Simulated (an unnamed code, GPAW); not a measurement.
## SiO (model structure): plasmons and their dispersion

Aim: the loss function of SiO (model structure) against energy and momentum transfer, as electron energy-loss or inelastic X-ray scattering sees it. The structure is a model built here, which may or may not match a known phase. It was built so: All S replaced by O and Sn replaced by Si in the Cmcm structure of SnS. The cell is first relaxed with the unnamed code.

Program: GPAW 26.7.0. Level of theory: DFT, PBE, plane-wave PAW (GPAW data sets), scalar-relativistic, RPA, finite momentum transfer. Results are calculated unless marked as measured.

## (1) Set-up

Symmetry: Cmcm, No. 63, orthorhombic system. The conventional cell has a = 3.123 Å, b = 8.643 Å, c = 3.145 Å, α = 90.00°, β = 90.00°, γ = 90.00°. Nearest to Si lie 1 O at 1.98 Å. Nearest to O lie 1 Si at 1.98 Å. All S replaced by O and Sn replaced by Si in the Cmcm structure of SnS. Farther neighbours and most contacts between anions are not listed.

## (2) Relaxation

Spectra hang on bond lengths, so the cell is first brought to its minimum.

This step: DFT, PBE, plane-wave PAW, default files, scalar-relativistic, relaxation (unnamed code).

input.yaml reads:

```yaml
crystal:
  lattice:
    - [1.56145, -4.32146721, 0.0]
    - [1.56145, 4.32146721, 0.0]
    - [0.0, 0.0, 3.1447332]
  atoms:
    - { symbol: Si, position: [0.12, 0.88, 0.75] }
    - { symbol: Si, position: [0.88, 0.12, 0.25] }
    - { symbol: O, position: [0.349, 0.651, 0.75] }
    - { symbol: O, position: [0.651, 0.349, 0.25] }
kpoints:
  mp_grid: { grid: [8, 8, 7] }
scf:
  occupations: { method: fermi_dirac, width: 0.05 }
hamiltonian:
  xc: pbe
output:
  forces: true
  stress: true
  write_density: true
  write_potential: true
  elf: true
  volumetric_format: npy
relax:
  f_tol: 0.02
  max_steps: 50
  cell: {}
```

Started as:

```bash
$ dft run input.yaml --threads 1 --pin off --max-ram 4096MiB --backend cpu --events-out ev --progress --plain --runs-dir out
```

Numbers of over 12 decimals in the logs are rounded to 6 here.

What it wrote:

```text
Engine: dft, x86_64-unknown-linux-gnu
Pseudopotentials: kind: paw
Pseudopotential: Si, paw, valence charge 4, recommended cutoff 420 eV (normal), Si.paw
Pseudopotential: O, paw, valence charge 6, recommended cutoff 420 eV (normal), O.paw
Functional definition: PBE
  parameter kappa = 0.804
  parameter beta = 0.066725
  exchange = pbe_x(kappa = kappa, mu = beta*pi^2/3)
[...]
cell:  # Å, volume = 61.5310 Å³
    - [1.583578, -6.094183, -2.4190728543803092e-18]
    - [1.583578, 6.094183, -2.4190728543802414e-18]
    - [-4.871970744108632e-18, 0, 3.187933]
  atoms:
    - { symbol: Si, position: [0.158088, 0.841912, 0.750000] }
    - { symbol: Si, position: [0.841912, 0.158088, 0.250000] }
    - { symbol: O, position: [0.301991, 0.698009, 0.750000] }
    - { symbol: O, position: [0.698009, 0.301991, 0.250000] }
[key lines of the parts left out:]
SCF converged after 6 iterations
Free energy (F): -2405.053988 eV
Fermi energy:    5.836607 eV
P = ⅓ Tr σ = 0.0125 GPa (0.125 kbar)
```

Elapsed: 96 s, on 1 thread of Intel Xeon Platinum 8488C (Sapphire Rapids), shared host; peak memory 0.48 GiB.

Relaxation path (22 of 41):

```tsv
step	energy less that of the first step (eV)	largest force component (eV/Å)	pressure (GPa)	volume (Å³)
1	0.0000	2.3291	4.62	42.44
3	-0.5993	1.0011	-1.43	44.74
5	-0.7257	0.5104	-1.98	46.65
7	-0.7445	0.0215	-0.09	46.54
9	-0.7444	0.0018	0.00	46.61
11	-0.7900	0.0621	0.39	47.36
12	-0.7909	0.0339	0.19	48.74
14	-0.7630	0.2528	-0.11	54.24
16	-0.7774	0.0328	-0.23	53.28
18	-0.7822	0.0059	-0.04	52.75
20*	-0.8312	0.0160	0.62	52.73
22	-0.8399	0.0230	0.30	55.93
24	-0.8385	0.0120	0.02	56.32
26*	-0.8601	0.0131	0.24	56.51
28	-0.8599	0.0067	-0.01	58.65
30*	-0.8689	0.0068	0.10	58.86
31	-0.8677	0.0168	0.04	59.87
33	-0.8667	0.0009	0.00	60.26
35	-0.8708	0.0020	0.03	60.63
37	-0.8697	0.0004	0.00	61.07
39	-0.8715	0.0017	0.01	61.33
41*	-0.8722	0.0010	0.01	61.53
```

Relaxation steps marked * repeat the geometry before them on a plane-wave basis chosen anew for their cell, so energy and pressure can jump there. Other such steps can lie between the rows shown. Relaxation steps 14, 23 were tried and not accepted.

The run keeps the 8 symmetry operations that it works with, so distortions that break them were not tested.

```tsv
cell as run	before	after	change
a (Å)	4.595	6.297	+37.0 %
b (Å)	4.595	6.297	+37.0 %
c (Å)	3.145	3.188	+1.4 %
γ (°)	140.27	150.87	+7.6 %
volume (Å³/atom)	10.61	15.38	+45.0 %
```

The atoms that moved most (Å, as changes of fractional coordinates times the final cell):

```tsv
atom	dx	dy	dz	length
O3	0.000	0.573	0.000	0.573
O4	0.000	-0.573	0.000	0.573
Si1	0.000	-0.464	0.000	0.464
Si2	0.000	0.464	0.000	0.464
```

The relaxed structure:

```xyz
4
Lattice="1.5836 -6.0942 0.0000 1.5836 6.0942 0.0000 0.0000 0.0000 3.1879" Properties=species:S:1:pos:R:3 pbc="T T T"
Si    1.5836    4.1674    2.3909
Si    1.5836   -4.1674    0.7970
O     1.5836    2.4134    2.3909
O     1.5836   -2.4134    0.7970
```

The relaxation ends with a largest force component of 0.0010 eV/Å and a pressure of 0.01 GPa.

## (3) Ground state

The self-consistent density comes first; it also tells whether there is a gap, which decides the occupations and the need for a Drude term.

This step: DFT, PBE, plane-wave PAW (GPAW data sets), scalar-relativistic, ground state (GPAW 26.7.0).

gs.py reads:

```python
from ase import Atoms
from ase.dft.bandgap import bandgap
from gpaw import GPAW, PW, FermiDirac

atoms = Atoms(['Si', 'Si', 'O', 'O'],
              cell=[[1.583578270700, -6.094183099900, 0.000000000000],
                    [1.583578270700, 6.094183099900, 0.000000000000],
                    [0.000000000000, 0.000000000000, 3.187932869500]],
              scaled_positions=[[0.158087786300, 0.841912213700, 0.750000000000],
                                [0.841912213700, 0.158087786300, 0.250000000000],
                                [0.301990761800, 0.698009238200, 0.750000000000],
                                [0.698009238200, 0.301990761800, 0.250000000000]],
              pbc=[True, True, True])
atoms.calc = GPAW(mode=PW(500), xc='PBE', kpts={'size': (7, 7, 7), 'gamma': True},
                  occupations=FermiDirac(0.05), maxiter=150, txt='gs.txt')
print('energy (eV)', atoms.get_potential_energy())
print('Fermi level (eV)', atoms.calc.get_fermi_level())
print('valence electrons', atoms.calc.get_number_of_electrons())
print('gap (eV)', bandgap(atoms.calc, output=None)[0])
print('direct gap (eV)', bandgap(atoms.calc, direct=True, output=None)[0])
atoms.calc.write('gs.gpw')
```

Started as:

```bash
$ OMP_NUM_THREADS=1 python gs.py
```

What it wrote:

```text
__  _  _
 | _ |_)|_||  |
 |__||  | ||/\| - 26.7.0

Versions:
  Python: 3.12.14
  ASE:    3.29.0
  Numpy:  2.5.5
  Scipy:  1.18.1
  Libxc:  7.0.0

Input parameters:
  mode=PW(ecut=500.0),
  kpts=MonkhorstPack(size=(7, 7, 7), gamma=True),
  maxiter=150,
  occupations=Occupations(name='fermi-dirac', width=0.05, fixmagmom=False),
  xc=XC(name='PBE')

Diagonalizing LCAO Hamiltonian
Converting LCAO to pw mode

[...]
|         14 |        11.876 |     0.000 |
|         15 |        12.309 |     0.000 |

Gap: 1.795 eV
Transition (v -> c):
  (s=0, k=20, n=9, [0.14, 0.14, 0.29]) -> (s=0, k=46, n=10, [0.29, 0.14, 0.00])
Direct/indirect transitions are different
Direct gap: 2.153 eV
Transition at: (s=0, k=78, n=9, [0.43, 0.00, 0.00])

--- standard output ---
energy (eV) -23.807867
Fermi level (eV) 4.805526
valence electrons 20.0
gap (eV) 1.794646
direct gap (eV) 2.152580
[key lines of the parts left out:]
Converged in 9 steps
Free energy:     -23.807867
dipole moment: (-0.000004, 0.000000, -0.000004)  # |e|*Ang
```

Numbers from this step:

| Quantity | Value |
| --- | --- |
| energy | -23.81 eV |
| Fermi energy | 4.806 eV |
| gap on the k-mesh | 1.795 eV |
| direct gap on the mesh | 2.153 eV |
| electrons | 20 |

There is a gap, 1.79 eV on this mesh (points off the mesh can give less).

## (4) Bands for the response

At the fixed density, many empty bands are solved on the mesh of the response, since the spectrum sums over them.

This step: DFT, PBE, plane-wave PAW (GPAW data sets), scalar-relativistic, bands at fixed density (GPAW 26.7.0).

nscf.py reads:

```python
from ase.dft.bandgap import bandgap
from gpaw import GPAW, FermiDirac

calc = GPAW('gs.gpw').fixed_density(kpts={'size': (8, 8, 8), 'gamma': True}, nbands=47, convergence={'bands': 41},
                                    occupations=FermiDirac(0.001), txt='nscf.txt')
print('gap (eV)', bandgap(calc, output=None)[0])
print('direct gap (eV)', bandgap(calc, direct=True, output=None)[0])
print('top band over the Fermi level (eV)', min(calc.get_eigenvalues(kpt=k)[40] for k in range(len(calc.get_ibz_k_points()))) - calc.get_fermi_level())
calc.write('full.gpw', mode='all')
```

Started as:

```bash
$ OMP_NUM_THREADS=1 python nscf.py
```

What it wrote:

```text
Diagonalizing LCAO Hamiltonian
Converting LCAO to pw mode
convergence criteria:
- Maximum integral of absolute [eigenst]ate change: 4e-08 eV^2 / valence electron
maximum number of iterations: 150

SCF iterations
|iter     |      energy | eigst |  dens |
|iter:   1||             | +3.58 |       |
|iter:   2||             | +2.27 |       |
|iter:   3||             | +1.29 |       |
[...]
|iter:  12||             | -6.45 |       |
|iter:  13||             | -7.01 |       |
|iter:  14||             | -7.58c|       |
SCF steps: 14
  __  _  _
 | _ |_)|_||  |
 |__||  | ||/\| - 26.7.0

Versions:
  Python: 3.12.14
  ASE:    3.29.0
  Numpy:  2.5.5
  Scipy:  1.18.1
  Libxc:  7.0.0

Input parameters:
  mode=PW(ecut=500.0),
  convergence={'bands': 41},
  gpts=array([35, 35, 18]),
  kpts=MonkhorstPack(size=(8, 8, 8), gamma=True),
  maxiter=150,
  nbands=47,
  occupations=Occupations(name='fermi-dirac', width=0.001, fixmagmom=False),
  parallel={},
  xc=XC(name='PBE')

--- standard output ---
gap (eV) 1.839586
direct gap (eV) 2.246566
top band over the Fermi level (eV) 28.751153
```

Numbers from this step:

```
gap on the k-mesh      : 1.840 eV
direct gap on the mesh : 2.247 eV
```

## (5) Loss at finite momentum

The inverse dielectric function at finite momentum is what electrons and inelastic X-rays measure.

This step: DFT, PBE, plane-wave PAW (GPAW data sets), scalar-relativistic, RPA, finite momentum transfer (GPAW 26.7.0).

eels.py reads:

```python
import numpy as np
from gpaw.response.df import DielectricFunction

df = DielectricFunction('full.gpw', frequencies={'type': 'nonlinear', 'domega0': 0.03, 'omega2': 8},
                        ecut=80,
                        eta=0.1,
                        nbands=41,
                        txt='df.txt')
for i, q_c in enumerate([[0.0000000000, 0.1250000000, 0.0000000000], [0.0000000000, 0.2500000000, 0.0000000000], [0.0000000000, 0.3750000000, 0.0000000000], [0.0000000000, 0.5000000000, 0.0000000000]]):
    df.get_eels_spectrum(xc='RPA', q_c=np.array(q_c), filename=f'eels_{i}.csv')
```

Started as:

```bash
$ OMP_NUM_THREADS=1 python eels.py
```

What it wrote:

```text
Using integrator: PointIntegrator
NonLinearFrequencyDescriptor(from 0.000 to 54.791 eV, 477 points)
Nonperiodic BCs:  [False False False]
Using integrator: PointIntegrator
NonLinearFrequencyDescriptor(from 0.000 to 54.791 eV, 477 points)
Nonperiodic BCs:  [False False False]

Calculating chi0 body with:
    Ground state adapter containing:
    Number of spins: 1
    Number of kpoints: 512
    Number of irreducible kpoints: 150
    Number of completely occupied states: 10
    Number of partially occupied states: 10

    Linear response parametrization:
    q_c: [0.0, 0.125, 0.0]
    Number of frequency points: 477
    Planewave cutoff: 80.0
    Number of bands: 41
    Number of planewaves: 103
    Broadening (eta): 0.1

Integrating chi0 body.

Symmetries of q_c:
    Direct symmetries (Uq -> q): 1
    Indirect symmetries (TUq -> q): 0
In total 1 allowed symmetries.

  ( 1  0  0)
  ( 0  1  0)
  ( 0  0  1)

512 groups of equivalent kpoints. 0.0% reduction.

Integral kind: spectral function
```

Read-outs, printed or worked out from the files:

```
centre of weight of the strongest loss peak in the window : 18.94 eV
```

The loss function −Im 1/ε(q,E) has structure finer than the step of the table below, so its rows give means over 2 eV, whole bins alone (the curve runs from 0 to 28.7 eV). Peaks (eV: height): q = 0.26 Å⁻¹ 13.1: 1.10, 15.8: 1.50, 19.2: 2.05; q = 0.51 Å⁻¹ 12.4: 1.03, 19.7: 1.79; q = 0.77 Å⁻¹ 12.7: 0.857, 14.8: 1.03, 20.4: 1.45; q = 1.02 Å⁻¹ 15.1: 0.825, 19.8: 1.11, 23.3: 0.969.

The momentum lies along (0.97, 0.25, 0.00); shown as far as the bands summed reach, 29 eV; sum at mesh points, not converged in k. Table of loss function −Im 1/ε(q,E) by energy loss; means over each step:

```tsv
energy loss (eV)	q = 0.26 Å⁻¹	q = 0.51 Å⁻¹	q = 0.77 Å⁻¹	q = 1.02 Å⁻¹
2	0.0104	0.00682	0.00588	0.00577
4	0.126	0.0963	0.0700	0.0556
6	0.0849	0.108	0.117	0.112
8	0.318	0.281	0.248	0.216
10	0.403	0.402	0.402	0.366
12	0.612	0.615	0.567	0.458
14	0.940	0.875	0.746	0.625
16	1.25	1.04	0.839	0.706
18	1.38	1.18	0.953	0.723
20	1.80	1.58	1.29	1.02
22	1.01	1.04	0.991	0.872
24	0.749	0.787	0.843	0.850
26	0.539	0.551	0.576	0.608
```

## (6) What came out

| Quantity | Value |
| --- | --- |
| centre of weight of the strongest loss peak in the window (loss at finite momentum, q = 0.26 per Å) | 18.9 eV |

What this shows: At q = 0.26 Å⁻¹ the loss function has distinct maxima near 13.1 eV, 15.9 eV, 17.9 eV and 19.2 eV. Loss at finite momentum: the centre of weight of the main loss peak, taken over the points above half height, moves from 18.9 eV at q = 0.26 Å⁻¹ to 20.4 eV at 1.02 Å⁻¹. Heights and fine structure depend on the k-mesh and the broadening typed. The window ends at 29 eV, and stronger loss can lie above it. Excitons are missing, and the PBE gap sets the onset of loss too low as a rule.

[Machine, clock and banner lines and Python warnings are left out of the logs.]

[Logs are printed without paths, hosts, clocks, repeated set-up lines and the standing remarks that a program may print on its own settings, such as how far it seeks lower states.]

[Hosts, paths, dates, database ids (printed as entryN), source tags and the programs' standing remarks are cut or masked in the printed files.]
